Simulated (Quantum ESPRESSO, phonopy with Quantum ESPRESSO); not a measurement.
# LiBe (Pm-3m): linear response and finite displacements, part 3 of 4

Aim: phonons of LiBe (Pm-3m) by perturbation theory and by displaced supercells.

Quantum ESPRESSO 7.5; DFT LDA, scalar-relativistic, plane waves, PseudoDojo norm-conserving pseudopotentials.

So far, highest frequency (cm⁻¹): step 7 (dispersion) 578. The relaxed cell has a = 2.759 Å (conventional setting).

## Step 8: Sums over the zone

Sums over the zone need many more wavevectors than were solved, so the interpolation is sampled on a dense mesh.

Input file matdyn.in:

```
&input
   asr = 'simple'
   flfrc = 'x.fc'
   dos = .true.
   fldos = 'x.dos'
   nk1 = 16
   nk2 = 16
   nk3 = 16
   deltaE = 1.0
/
```

The run is started by

```sh
$ matdyn.x -in matdyn.in > matdyn.out
```

Numbers of over 12 decimals in the logs are rounded to 6 here.

The log of the run:

```text
[banner, memory and clock lines left out]
Program MATDYN v.7.5

 mass for atomic type   1 not given; uses mass from file x.fc
 mass for atomic type   2 not given; uses mass from file x.fc
     Message from routine matdyn:
     Z* not found in file x.fc, TO-LO splitting at q=0 will be absent!

Note: The following floating-point exceptions are signalling: IEEE_UNDERFLOW_FLAG
```

It took 11 s on 1 thread of Arm Neoverse N1, shared host.

Numbers from this step:

```yaml
share_of_modes_beyond_3i_cm_minus1_on_the_dense_interpolated_mesh: 0.0402
```

The phonon density of states has structure finer than the step of the table below, so its rows give means over 20 cm⁻¹, whole bins alone (the curve runs from -104 to 576 cm⁻¹). Peaks (cm⁻¹: height): total 335.8: 0.0149, 459.8: 0.0314, 539.8: 0.0476; Be 71.8: 0.00621, 251.8: 0.00854, 335.8: 0.0124, 439.8: 0.00506, 463.8: 0.0038, 539.8: 0.0121; Li 415.8: 0.00484, 459.8: 0.0282, 539.8: 0.0355.

Tetrahedra. Table of phonon density of states by wavenumber; means over each step; values in 1/cm⁻¹/cell:

| wavenumber (cm⁻¹) | total | Be | Li |
| --- | --- | --- | --- |
| -80 | 0.00292 | 0.00223 | 6.9e-4 |
| -60 | 0.00257 | 0.00193 | 6.4e-4 |
| -40 | 0.00225 | 0.00168 | 5.8e-4 |
| -20 | 0.00230 | 0.00170 | 6.0e-4 |
| 0 | 0.00272 | 0.00199 | 7.3e-4 |
| 20 | 0.00313 | 0.00228 | 8.4e-4 |
| 40 | 0.00410 | 0.00301 | 0.00109 |
| 60 | 0.00633 | 0.00490 | 0.00143 |
| 80 | 0.00671 | 0.00527 | 0.00144 |
| 100 | 0.00531 | 0.00423 | 0.00108 |
| 120 | 0.00445 | 0.00353 | 9.2e-4 |
| 140 | 0.00393 | 0.00298 | 9.5e-4 |
| 160 | 0.00408 | 0.00312 | 9.7e-4 |
| 180 | 0.00467 | 0.00357 | 0.00110 |
| 200 | 0.00530 | 0.00408 | 0.00123 |
| 220 | 0.00641 | 0.00498 | 0.00144 |
| 240 | 0.00848 | 0.00665 | 0.00183 |
| 260 | 0.00972 | 0.00764 | 0.00208 |
| 280 | 0.00829 | 0.00645 | 0.00184 |
| 300 | 0.00866 | 0.00700 | 0.00165 |
| 320 | 0.00960 | 0.00784 | 0.00176 |
| 340 | 0.0115 | 0.00928 | 0.00218 |
| 360 | 0.00792 | 0.00617 | 0.00175 |
| 380 | 0.00752 | 0.00584 | 0.00168 |
| 400 | 0.00660 | 0.00488 | 0.00172 |
| 420 | 0.00372 | 0.00171 | 0.00201 |
| 440 | 0.00873 | 0.00286 | 0.00587 |
| 460 | 0.0247 | 0.00316 | 0.0215 |
| 480 | 0.0170 | 0.00278 | 0.0143 |
| 500 | 0.0201 | 0.00448 | 0.0156 |
| 520 | 0.0255 | 0.00583 | 0.0197 |
| 540 | 0.0392 | 0.0101 | 0.0291 |
| 560 | 0.0133 | 0.00453 | 0.00878 |

## Step 9: Modes with the sum rule

A rigid shift of the crystal must cost nothing, but grids and finite bases break this; the acoustic sum rule is imposed before the matrix is diagonalised again.

Input file dynmat.in:

```
&input
   fildyn = 'x.dyn1'
   asr = 'simple'
   fileig = 'dynmat.eig'
/
```

The run is started by

```sh
$ dynmat.x -in dynmat.in > dynmat.out
```

The log of the run:

```text
[banner, memory and clock lines left out]
Program DYNMAT v.7.5

     Reading Dynamical Matrix from file x.dyn1
     ...Force constants read
     ...epsilon and Z* not read (not found on file)
     A direction for q was not specified:TO-LO splitting will be absent

     Polarizability (A^3 units)
     multiply by 1.000000 for Clausius-Mossotti correction
         0.000000    0.000000    0.000000
         0.000000    0.000000    0.000000
         0.000000    0.000000    0.000000

     IR activities are in (D/A)^2/amu units

# mode   [cm-1]    [THz]      IR
    1     -0.00   -0.0000    0.0000
    2     -0.00   -0.0000    0.0000
    3     -0.00   -0.0000    0.0000
    4    577.78   17.3214    0.0000
    5    577.78   17.3214    0.0000
    6    577.78   17.3214    0.0000
```

Elapsed: 0.48 s, on 1 thread.

Unit eigenvectors of the mass-weighted matrix after the sum rule; no LO-TO term. Modes at Γ, with each element's share of the kinetic energy:

| mode | frequency (cm⁻¹) | symmetry | Li % | Be % |
| --- | --- | --- | --- | --- |
| 1 | 0.0 | acoustic | 44 | 56 |
| 2 | 0.0 | acoustic | 44 | 56 |
| 3 | 0.0 | acoustic | 44 | 56 |
| 4 | 577.8 | T1u | 56 | 44 |
| 5 | 577.8 | T1u | 56 | 44 |
| 6 | 577.8 | T1u | 56 | 44 |

Displacements in mode 5 (577.8 cm⁻¹), the largest set to 1:
```
Li1  0.00  0.00  1.00
Be2  0.00  0.00 -0.77
```

The rule moves no optical mode by more than 0.1 cm⁻¹.

## Step 10: Sum rules set otherwise: a sum rule for molecules or wires on a crystal

This rule also removes rotations, which suits molecules and not a crystal; it is tried to see the harm.

Input file dynmat.in:

```
&input
   fildyn = 'x.dyn1'
   asr = 'zero-dim'
   fileig = 'dynmat.eig'
/
```

The run is started by

```sh
$ dynmat.x -in dynmat.in > dynmat.out
```

The log of the run:

```text
[banner, memory and clock lines left out]
Program DYNMAT v.7.5

     Reading Dynamical Matrix from file x.dyn1
     ...Force constants read
     ...epsilon and Z* not read (not found on file)
     Acoustic Sum Rule: || Z*(ASR) - Z*(orig)|| =    0.000000E+00
     Acoustic Sum Rule: ||dyn(ASR) - dyn(orig)||=    2.801887E-01
     A direction for q was not specified:TO-LO splitting will be absent

     Polarizability (A^3 units)
     multiply by 1.000000 for Clausius-Mossotti correction
         0.000000    0.000000    0.000000
         0.000000    0.000000    0.000000
         0.000000    0.000000    0.000000

     IR activities are in (D/A)^2/amu units

# mode   [cm-1]    [THz]      IR
    1     -0.00   -0.0000    0.0000
    2     -0.00   -0.0000    0.0000
    3     -0.00   -0.0000    0.0000
    4      0.00    0.0000    0.0000
    5      0.00    0.0000    0.0000
    6    577.77   17.3212    0.0000
```

It took 0.47 s on 1 thread.

The program raised no error, yet the settings are not those of a careful run.

The fault: a sum rule for molecules or wires on a crystal; 2 optical modes are projected out to zero frequency, as if they were rotations.

For a crystal the rule has to be 'simple' or 'crystal'.

Zone-centre frequencies as printed; negative means imaginary. Modes:

| mode | frequency (cm⁻¹) |
| --- | --- |
| 1 | 0 |
| 2 | 0 |
| 3 | 0 |
| 4 | 0 |
| 5 | 0 |
| 6 | 577.8 |

## Step 11: Sum rules set otherwise (asr no)

Without the rule the raw error of the acoustic modes shows.

Input file dynmat.in:

```
&input
   fildyn = 'x.dyn1'
   asr = 'no'
   fileig = 'dynmat.eig'
/
```

The run is started by

```sh
$ dynmat.x -in dynmat.in > dynmat.out
```

The log of the run:

```text
[banner, memory and clock lines left out]
Program DYNMAT v.7.5

     Reading Dynamical Matrix from file x.dyn1
     ...Force constants read
     ...epsilon and Z* not read (not found on file)
     A direction for q was not specified:TO-LO splitting will be absent

     Polarizability (A^3 units)
     multiply by 1.000000 for Clausius-Mossotti correction
         0.000000    0.000000    0.000000
         0.000000    0.000000    0.000000
         0.000000    0.000000    0.000000

     IR activities are in (D/A)^2/amu units

# mode   [cm-1]    [THz]      IR
    1     -2.40   -0.0719    0.0000
    2     -2.40   -0.0719    0.0000
    3     -2.40   -0.0719    0.0000
    4    577.77   17.3211    0.0000
    5    577.77   17.3211    0.0000
    6    577.77   17.3211    0.0000
```

It took 0.46 s on 1 thread.

Zone-centre frequencies as printed; negative means imaginary. Modes:

| mode | frequency (cm⁻¹) |
| --- | --- |
| 1 | -2.4 |
| 2 | -2.4 |
| 3 | -2.4 |
| 4 | 577.8 |
| 5 | 577.8 |
| 6 | 577.8 |

Against the first rule no mode moves by more than 2.5 cm⁻¹.

## Step 12: The dispersion under another sum rule (asr crystal)

The sum rule corrects the force constants themselves, so it can shift branches at any wavevector, low ones most.

Input file matdyn.in:

```
&input
   asr = 'crystal'
   flfrc = 'x.fc'
   flfrq = 'x.freq'
   flvec = 'x.modes'
   q_in_band_form = .true.
   q_in_cryst_coord = .true.
/
8
  0.0000000   0.0000000   0.0000000   8  ! GAMMA
  0.0000000   0.5000000   0.0000000   8  ! X
  0.5000000   0.5000000   0.0000000   8  ! M
  0.0000000   0.0000000   0.0000000   8  ! GAMMA
  0.5000000   0.5000000   0.5000000   8  ! R
  0.0000000   0.5000000   0.0000000   1  ! X
  0.5000000   0.5000000   0.5000000   8  ! R
  0.5000000   0.5000000   0.0000000   1  ! M
```

The run is started by

```sh
$ matdyn.x -in matdyn.in > matdyn.out
```

The log of the run:

```text
[banner, memory and clock lines left out]
Program MATDYN v.7.5

 mass for atomic type   1 not given; uses mass from file x.fc
 mass for atomic type   2 not given; uses mass from file x.fc
 Norm of the difference between old and new effective charges:    0.000000

 Norm of the difference between old and new force-constants:   4.66609e-06

     Message from routine matdyn:
     Z* not found in file x.fc, TO-LO splitting at q=0 will be absent!
     Message from routine matdyn:
     Z* not found in file x.fc, TO-LO splitting at q=0 will be absent!

Note: The following floating-point exceptions are signalling: IEEE_UNDERFLOW_FLAG
```

The job ended after 0.47 s (1 thread).

This step gave:

```
lowest frequency on the path : -104.3 cm⁻¹
```

At the labelled points the branches move by no more than 0.2 cm⁻¹.

## Step 13: A changed mass

Force constants don't depend on the masses, so an isotope effect costs no new response.

Input file matdyn.in:

```
&input
   asr = 'simple'
   flfrc = 'x.fc'
   flfrq = 'x.freq'
   flvec = 'x.modes'
   q_in_band_form = .true.
   q_in_cryst_coord = .true.
   amass(1) = 13.88
   amass(2) = 9.012
/
8
  0.0000000   0.0000000   0.0000000   8  ! GAMMA
  0.0000000   0.5000000   0.0000000   8  ! X
  0.5000000   0.5000000   0.0000000   8  ! M
  0.0000000   0.0000000   0.0000000   8  ! GAMMA
  0.5000000   0.5000000   0.5000000   8  ! R
  0.0000000   0.5000000   0.0000000   1  ! X
  0.5000000   0.5000000   0.5000000   8  ! R
  0.5000000   0.5000000   0.0000000   1  ! M
```

The run is started by

```sh
$ matdyn.x -in matdyn.in > matdyn.out
```

The log of the run:

```text
[banner, memory and clock lines left out]
Program MATDYN v.7.5

     Message from routine matdyn:
     Z* not found in file x.fc, TO-LO splitting at q=0 will be absent!
     Message from routine matdyn:
     Z* not found in file x.fc, TO-LO splitting at q=0 will be absent!

Note: The following floating-point exceptions are signalling: IEEE_UNDERFLOW_FLAG
```

Wall time 0.47 s (1 thread).

This step gave:

```yaml
lowest_frequency_on_the_path: -94.59 cm⁻¹
```

Matdyn.x, sum rule simple. The phonon branches at the labelled points (cm⁻¹):

| point | branch 1 | branch 2 | branch 3 | branch 4 | branch 5 | branch 6 |
| --- | --- | --- | --- | --- | --- | --- |
| Γ | 0 | 0 | 0 | 489 | 489 | 489 |
| halfway | 83 | 194 | 194 | 416 | 462 | 462 |
| X | 129 | 313 | 313 | 323 | 405 | 405 |
| halfway | -39 | 214 | 302 | 384 | 421 | 424 |
| M | -95 | -95 | 291 | 432 | 432 | 443 |
| halfway | -71 | 248 | 296 | 336 | 447 | 453 |
| Γ | 0 | 0 | 0 | 489 | 489 | 489 |
| halfway | 184 | 184 | 289 | 364 | 427 | 427 |
| R | 278 | 278 | 278 | 366 | 366 | 366 |
| halfway | 97 | 236 | 330 | 352 | 390 | 433 |
| X | 129 | 313 | 313 | 323 | 405 | 405 |
| jump to R | 278 | 278 | 278 | 366 | 366 | 366 |
| halfway | 159 | 159 | 330 | 370 | 411 | 411 |
| M | -95 | -95 | 291 | 432 | 432 | 443 |

The phonon branches as a text plot (rows in cm⁻¹):

```
    477 |***                  ********
    453 |  ***        **   *****      **
    429 |     *    *********         *  **        ******      ***
    404 |   *  *****      *   *           ***    ***    **  ***
    380 |    *      *                      ***  **  ****  ** *
    356 |     *    *       *          ****    ****  * **  ***
    331 |      ****         **                    ****  **  **
    307 |      ******       **        **         *    **** *  **
    283 |     *   *  *******            **   ****     **  *     *
    258 |          *       ***             ***  *    *    *
    234 |    *                *           *      ****      *
    210 |           *         *      *     **    *          *
    185 |   *                           **
    161 |                 *    *                  **         *
    137 |  *   **              *      **                 *
    112 | *  **  *                 **                   *     *
     88 |   *     *  *          **   *              *
     64 |  *       *            **                   ***
     39 |**                        **
     15 |*                                                     *
     -9 |               **      ***
    -34 |           *          *
    -58 |             *       *
    -82 |            *********                                  *
         Γ      X      M          Γ            R        X|R     M
```

The top of the path falls from 578 to 489 cm⁻¹, a ratio of 0.85; a mode of that atom alone would give 0.71.

## Step 14: Forces on displaced supercells

Forces on all atoms of a supercell with one atom moved give a row of the force constants; symmetry keeps the number of cells small.

phonopy's generate_displacements, with the cell and distance of the script printed below, gave the displaced supercells; each was written as a pw.x input.

Input file disp-001.in:

```
&control
   calculation = 'scf'
   prefix = 'x'
   outdir = './tmp'
   pseudo_dir = './pseudo'
   tprnfor = .true.
/
&system
   ibrav = 0
   nat = 16
   ntyp = 2
   ecutwfc = 88.0
   occupations = 'smearing'
   smearing = 'mv'
   degauss = 0.02
/
&electrons
   conv_thr = 1.0d-10
   mixing_beta = 0.7
   electron_maxstep = 100
/
ATOMIC_SPECIES
 Li      6.9400  Li.upf
 Be      9.0122  Be.upf
CELL_PARAMETERS angstrom
     5.518980257    0.000000000    0.000000000
     0.000000000    5.518980257    0.000000000
     0.000000000    0.000000000    5.518980257
ATOMIC_POSITIONS crystal
 Li     0.003623858   0.000000000   0.000000000
 Li     0.500000000   0.000000000   0.000000000
 Li     0.000000000   0.500000000   0.000000000
 Li     0.500000000   0.500000000   0.000000000
 Li     0.000000000   0.000000000   0.500000000
 Li     0.500000000   0.000000000   0.500000000
 Li     0.000000000   0.500000000   0.500000000
 Li     0.500000000   0.500000000   0.500000000
 Be     0.250000000   0.250000000   0.250000000
 Be     0.750000000   0.250000000   0.250000000
 Be     0.250000000   0.750000000   0.250000000
 Be     0.750000000   0.750000000   0.250000000
 Be     0.250000000   0.250000000   0.750000000
 Be     0.750000000   0.250000000   0.750000000
 Be     0.250000000   0.750000000   0.750000000
 Be     0.750000000   0.750000000   0.750000000
K_POINTS automatic
 6 6 6 0 0 0
```

The run is started by

```sh
$ OMP_NUM_THREADS=1 pw.x -in disp-001.in > disp-001.out
```

The log of the run:

```text
[banners, grids, parts of the stress and lines that vanish by symmetry left out]
[banner, memory and clock lines left out]
Program PWSCF v.7.5

[...]
kinetic-energy cutoff     =      88.0000  Ry
     charge density cutoff     =     352.0000  Ry
     scf convergence threshold =      1.0E-10
[...]
Exchange-correlation= SLA  PW   NOGX NOGC
                           (   1   4   0   0   0   0   0)
[...]
8 Sym. Ops. (no inversion) found
[...]
number of k points=    40  Marzari-Vanderbilt smearing, width (Ry)=  0.0200
[...]
End of self-consistent calculation
[...]
the Fermi energy is     4.0448 ev
!    total energy              =    -334.71402636 Ry
[...]
convergence has been achieved in   9 iterations
[...]
atom    1 type  1   force =    -0.00422138    0.00000000    0.00000000
     atom    2 type  1   force =     0.00049584    0.00000000    0.00000000
     atom    3 type  1   force =     0.00009821    0.00000000    0.00000000
     atom    4 type  1   force =    -0.00019386    0.00000000    0.00000000
     atom    5 type  1   force =     0.00009821    0.00000000    0.00000000
     atom    6 type  1   force =    -0.00019386    0.00000000    0.00000000
     atom    7 type  1   force =     0.00008481    0.00000000    0.00000000
     atom    8 type  1   force =     0.00008887    0.00000000    0.00000000
     atom    9 type  2   force =     0.00047025    0.00038120    0.00038120
     atom   10 type  2   force =     0.00046554   -0.00036313   -0.00036313
     atom   11 type  2   force =     0.00047025   -0.00038120    0.00038120
     atom   12 type  2   force =     0.00046554    0.00036313   -0.00036313
     atom   13 type  2   force =     0.00047025    0.00038120   -0.00038120
     atom   14 type  2   force =     0.00046554   -0.00036313    0.00036313
     atom   15 type  2   force =     0.00047025   -0.00038120   -0.00038120
     atom   16 type  2   force =     0.00046554    0.00036313    0.00036313
     Total force =     0.004706     Total SCF correction =     0.000013

     XML data file, charge density, pseudopotentials, collected wavefunctions
```

It took 8.2 min on 1 thread.

## Step 15: Forces on displaced supercells

disp-002.in, as its differences from disp-001.in of step 14:

```diff
@@ -29,3 +29,3 @@
 ATOMIC_POSITIONS crystal
- Li     0.003623858   0.000000000   0.000000000
+ Li     0.000000000   0.000000000   0.000000000
  Li     0.500000000   0.000000000   0.000000000
@@ -37,3 +37,3 @@
  Li     0.500000000   0.500000000   0.500000000
- Be     0.250000000   0.250000000   0.250000000
+ Be     0.253623858   0.250000000   0.250000000
  Be     0.750000000   0.250000000   0.250000000
```

The run is started by

```sh
$ OMP_NUM_THREADS=1 pw.x -in disp-002.in > disp-002.out
```

The log of the run:

```text
[banners, grids, parts of the stress and lines that vanish by symmetry left out]
[banner, memory and clock lines left out]
Program PWSCF v.7.5

[...]
kinetic-energy cutoff     =      88.0000  Ry
     charge density cutoff     =     352.0000  Ry
     scf convergence threshold =      1.0E-10
[...]
Exchange-correlation= SLA  PW   NOGX NOGC
                           (   1   4   0   0   0   0   0)
[...]
8 Sym. Ops. (no inversion) found ( 6 have fractional translation)
[...]
number of k points=    40  Marzari-Vanderbilt smearing, width (Ry)=  0.0200
[...]
End of self-consistent calculation
[...]
the Fermi energy is     4.0448 ev
!    total energy              =    -334.71405249 Ry
[...]
convergence has been achieved in   9 iterations
[...]
atom    1 type  1   force =     0.00046586    0.00036428    0.00036428
     atom    2 type  1   force =     0.00046995   -0.00037995   -0.00037995
     atom    3 type  1   force =     0.00046586   -0.00036428    0.00036428
     atom    4 type  1   force =     0.00046995    0.00037995   -0.00037995
     atom    5 type  1   force =     0.00046586    0.00036428   -0.00036428
     atom    6 type  1   force =     0.00046995   -0.00037995    0.00037995
     atom    7 type  1   force =     0.00046586   -0.00036428   -0.00036428
     atom    8 type  1   force =     0.00046995    0.00037995    0.00037995
     atom    9 type  2   force =    -0.00283805    0.00000000    0.00000000
     atom   10 type  2   force =    -0.00147348    0.00000000    0.00000000
     atom   11 type  2   force =     0.00035831    0.00000000    0.00000000
     atom   12 type  2   force =    -0.00003105    0.00000000    0.00000000
     atom   13 type  2   force =     0.00035831    0.00000000    0.00000000
     atom   14 type  2   force =    -0.00003105    0.00000000    0.00000000
     atom   15 type  2   force =     0.00003363    0.00000000    0.00000000
     atom   16 type  2   force =    -0.00011986    0.00000000    0.00000000
     Total force =     0.003804     Total SCF correction =     0.000012

     XML data file, charge density, pseudopotentials, collected wavefunctions
```

Run time: 8.2 min. Hardware: 1 thread.

(Continued in part 4 of 4.)

[Host names and launcher messages were left out of these logs when they were recorded.]

[Logs are printed without paths, hosts, clocks, repeated set-up lines and the standing remarks that a program may print on its own settings, such as how far it seeks lower states.]

[Hosts, paths, dates, database ids (printed as entryN), source tags and the programs' standing remarks are cut or masked in the printed files.]
